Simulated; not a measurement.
**Cost against accuracy in the optics of NiH2S2 (model structure)**

Settings are changed, step by step, from a base run on NiH2S2 (model structure). The structure is a model built here, which may or may not match a known phase.

Method: DFT, PBE, plane-wave PAW, default files, scalar-relativistic, independent-particle optical response without local fields.

This is a report of a sequence of runs, with most program output left out.

**1. The starting structure**

The cell holds 5 atoms: 1 Ni, 2 S and 2 H. Its edges and angles: a = 3.849 Å, b = 3.849 Å, c = 33.557 Å, α = 90.0°, β = 90.0°, γ = 60.0°. All O replaced by S in a single layer of NiH2O2. Vacuum lies along c. The height across the vacuum is the one that the program set for its solve, not the one typed.

**2. Relaxation**

Spectra hang on bond lengths, so the cell is first brought to its minimum.

This step: DFT, PBE, plane-wave PAW, default files, scalar-relativistic, relaxation.

Contents of input.yaml:

```yaml
crystal:
  lattice:
    - [3.84862577, 0.0, 0.0]
    - [1.92346954, 3.33349446, 0.0]
    - [0.0, 0.0, 19.99636935]
  atoms:
    - { symbol: Ni, position: [0.3358932, 0.3325662, 0.5], spin: 1.0 }
    - { symbol: S, position: [0.0, 0.0, 0.56270918] }
    - { symbol: S, position: [0.6684594, 0.6684594, 0.43729082] }
    - { symbol: H, position: [0.98215451, 0.01435151, 0.62198681] }
    - { symbol: H, position: [0.65410789, 0.68630489, 0.37801319] }
  periodic: [true, true, false]
magnetization:
  spin_polarized: true
kpoints:
  mp_grid: { grid: [8, 8, 1] }
scf:
  occupations: { method: fermi_dirac, width: 0.05 }
hamiltonian:
  xc: pbe
  pseudopotentials: { kind: paw }
output:
  forces: true
  stress: true
relax:
  f_tol: 0.02
  max_steps: 50
  cell: {}
```

The run is started by

```bash
$ dft run input.yaml --threads 4 --pin off --max-ram 8192MiB --backend cpu --events-out ev --progress --plain --runs-dir out
```

It took 74 s on 4 threads of Intel Xeon Platinum 8259CL at 2.50GHz (Skylake/Cascade Lake), shared host; peak memory 0.96 GiB.

With the open boundary the program solves in a cell lengthened to 33.6 Å along the normal; volumes below are of that cell.

Relaxation path:

```
step  energy less that of the first step (eV)  largest force component (eV/Å)  volume (Å³)
   1                                   0.0000                          7.4779       430.52
   2                                  -0.9239                          2.5117       427.52
   3                                  -1.1671                          0.5073       412.28
   4                                  -1.1981                          0.3353       404.86
   5                                  -1.2151                          0.0256       399.38
   6                                  -1.2169                          0.0767       396.44
   7                                  -1.2174                          0.0042       395.13
  8*                                  -1.2147                          0.0056       395.13
```

Relaxation steps marked * repeat the geometry before them on a plane-wave basis chosen anew for their cell, so energy and pressure can jump there.

The run keeps the 2 symmetry operations that it works with, so distortions that break them were not tested.

```
cell as run  before  after  change
      a (Å)   3.849  3.687  -4.2 %
      b (Å)   3.849  3.687  -4.2 %
      γ (°)   60.01  60.00  -0.0 %
```

The atoms that moved most (Å, along periodic axes as changes of fractional coordinates times the final cell, across vacuum about the mean position):

```
atom      dx      dy      dz  length
  S2  -0.006   0.022  -0.123   0.125
  S3  -0.016   0.017   0.123   0.125
  H4   0.033  -0.023   0.051   0.065
  H5   0.004  -0.040  -0.051   0.065
 Ni1  -0.014   0.025   0.000   0.029
```

The relaxed structure:

```xyz
5
Lattice="3.6874 0.0005 0.0000 1.8433 3.1935 0.0000 0.0000 0.0000 33.5572" Properties=species:S:1:pos:R:3
Ni    1.8373    1.0870    9.9982
S    -0.0063    0.0223   11.1294
S     3.6808    2.1517    8.8670
H     3.6811    0.0230   12.4885
H     3.6807    2.1518    7.5079
```

The relaxation ends with a largest force component of 0.0056 eV/Å.

**3. Spectrum**

The spectrum is a sum over vertical transitions between filled and empty bands at the fixed density, so many empty bands are needed.

This step: DFT, PBE, plane-wave PAW, default files, scalar-relativistic, independent-particle optical response without local fields.

Contents of input.yaml:

```yaml
crystal:
  lattice:
    - [3.687358578, 0.0005304817, 0.0]
    - [1.8433307601, 3.1935474434, 0.0]
    - [0.0, 0.0, 19.98]
  atoms:
    - { symbol: Ni, position: [0.3281417567, 0.3403176433, 0.5], spin: 1.0 }
    - { symbol: S, position: [-0.0051975298, 0.0069946656, 0.5566162145] }
    - { symbol: S, position: [0.6614647344, 0.6736569298, 0.4433837855] }
    - { symbol: H, position: [0.9947836719, 0.0070370333, 0.6246400033] }
    - { symbol: H, position: [0.6614223667, 0.6736757281, 0.3753599967] }
magnetization:
  spin_polarized: true
kpoints:
  mp_grid: { grid: [8, 8, 1] }
scf:
  occupations: { method: gaussian, width: 0.02 }
hamiltonian:
  xc: pbe
  pseudopotentials: { kind: paw }
output:
  optics:
    e_range: [0, 20]
    de: 0.05
    sigma: 0.05
    nscf_kmesh: { grid: [12, 12, 1] }
    bands: { spectra_wanted_up_to: 20 }
```

Run time: 94 s. Hardware: 4 threads; peak memory 2.3 GiB.

Read-outs, printed or worked out from the files:

* magnetization: 2 μB
* absolute magnetization: 2.076 μB
* site moments: 1.325, 0.06065, 0.06065, 0.006031, 0.006031 μB
* static polarisability along x: 3.092 Å
* onset (0.5 % absorbance, or the direct gap if higher): 1.498 eV
* strongest absorbance peak: 6.897 eV
* peak absorbance: 16.07 %
* least direct gap on the mesh: 1.498 eV
* bands summed: 97
* spectra valid up to: 26.16 eV
* program's estimate of the k-sum error in Im epsilon: 0.05 %
* electrons in the f-sum: 16.36

The absorbance of the free sheet, E ∥ x or y has structure finer than the step of the table below, so its rows give means over 1 eV, whole bins alone (the curve runs from 0 to 20 eV). Peaks (eV: height): 3.2: 13.1, 6.9: 16.1, 7.9: 13.2, 9.4: 12.2, 10.6: 12.8, 13.1: 8.39, 14.1: 8.44.

Absorbance of the free sheet, E ∥ x or y against photon energy; means over each step:

```
photon energy (eV)  absorbance of the free sheet, E ∥ x or y (%)
                 1                                        0.0389
                 2                                          2.64
                 3                                          5.32
                 4                                          5.50
                 5                                          2.27
                 6                                          6.64
                 7                                          13.4
                 8                                          10.8
                 9                                          9.23
                10                                          10.2
                11                                          10.1
                12                                          7.59
                13                                          7.50
                14                                          7.55
                15                                          6.08
                16                                          3.63
                17                                          3.27
                18                                          2.91
                19                                          2.30
```

**4. Sum at the mesh points, 11×11×1**

Without k·p interpolation the sum runs over the mesh points alone, as most programs do it; it is cheaper and noisier.

input.yaml, as its differences from that of step 3:

```diff
@@ -25,3 +25,4 @@
     sigma: 0.05
-    nscf_kmesh: { grid: [12, 12, 1] }
+    nscf_kmesh: { grid: [11, 11, 1] }
+    kdotp_interpolation: "off"
     bands: { spectra_wanted_up_to: 20 }
```

Wall time 53 s (4 threads); peak memory 1.5 GiB.

Numbers from this step:

- static polarisability along x: 3.093 Å
- least direct gap on the mesh: 1.501 eV
- spectra valid up to: 26.15 eV
- electrons in the f-sum: 16.37

The sum runs over mesh points 0.18 Å⁻¹ apart with no interpolation, so peaks are partly noise of the mesh and static values carry its error.

The absorbance of the free sheet has structure finer than the step of the table below, so its rows give means over 1 eV, whole bins alone (the curve runs from 0 to 20 eV). Peaks (eV: height): base run 3.2: 13.1, 6.9: 16.1, 7.9: 13.2, 9.4: 12.2, 10.6: 12.8, 13.1: 8.39, 14.1: 8.44; sum at the mesh points, 11×11×1 6.8: 18.9, 7.0: 19.9, 7.2: 16.0, 7.8: 15.8, 8.1: 13.9, 9.5: 15.9, 10.6: 13.8.

The runs together. Table of absorbance of the free sheet by photon energy; means over each step:

```
photon energy (eV)  base run (%)  sum at the mesh points, 11×11×1 (%)
                 1        0.0389                               0.0373
                 2          2.64                                 2.65
                 3          5.32                                 5.13
                 4          5.50                                 5.59
                 5          2.27                                 2.33
                 6          6.64                                 6.62
                 7          13.4                                 12.9
                 8          10.8                                 11.0
                 9          9.23                                 9.13
                10          10.2                                 10.1
                11          10.1                                 10.4
                12          7.59                                 7.40
                13          7.50                                 7.61
                14          7.55                                 7.46
                15          6.08                                 6.08
                16          3.63                                 3.60
                17          3.27                                 3.19
                18          2.91                                 2.99
                19          2.30                                 2.30
```

The static polarisability stays at 3.09 Å and the least direct gap stays at 1.50 eV, in 56 % of the base run's time.

**5. Outcome**

```json
{
  "static polarisability along x": "3.09 Å",
  "onset (0.5 % absorbance, or the direct gap if higher)": "1.50 eV",
  "strongest absorbance peak": "6.90 eV",
  "peak absorbance": "16.1 %"
}
```

In words: The static polarisability changes by under 1 % in “sum at the mesh points, 11×11×1”. In the base run the highest peak of the absorbance is 16.1 % of normally incident light, at 6.90 eV (E ∥ x, up to 20 eV). Excitons and phonon-assisted transitions are missing, and so are local fields; PBE gaps are as a rule too small, which pulls the onset down and the polarisability up. In the base run ε includes the program's bounded estimate of what the bands above those summed add. The magnetic state comes from one start and need not be the lowest. In the base run the cell is 20.0 Å high, and the in-plane polarisability is (ε − 1) times that height over 4π; a run in another cell uses its own height.

[Logs are printed without paths, hosts, clocks, repeated set-up lines and the standing remarks that a program may print on its own settings, such as how far it seeks lower states.]

[Hosts, paths, dates, database ids (printed as entryN), source tags and the programs' standing remarks are cut or masked in the printed files.]
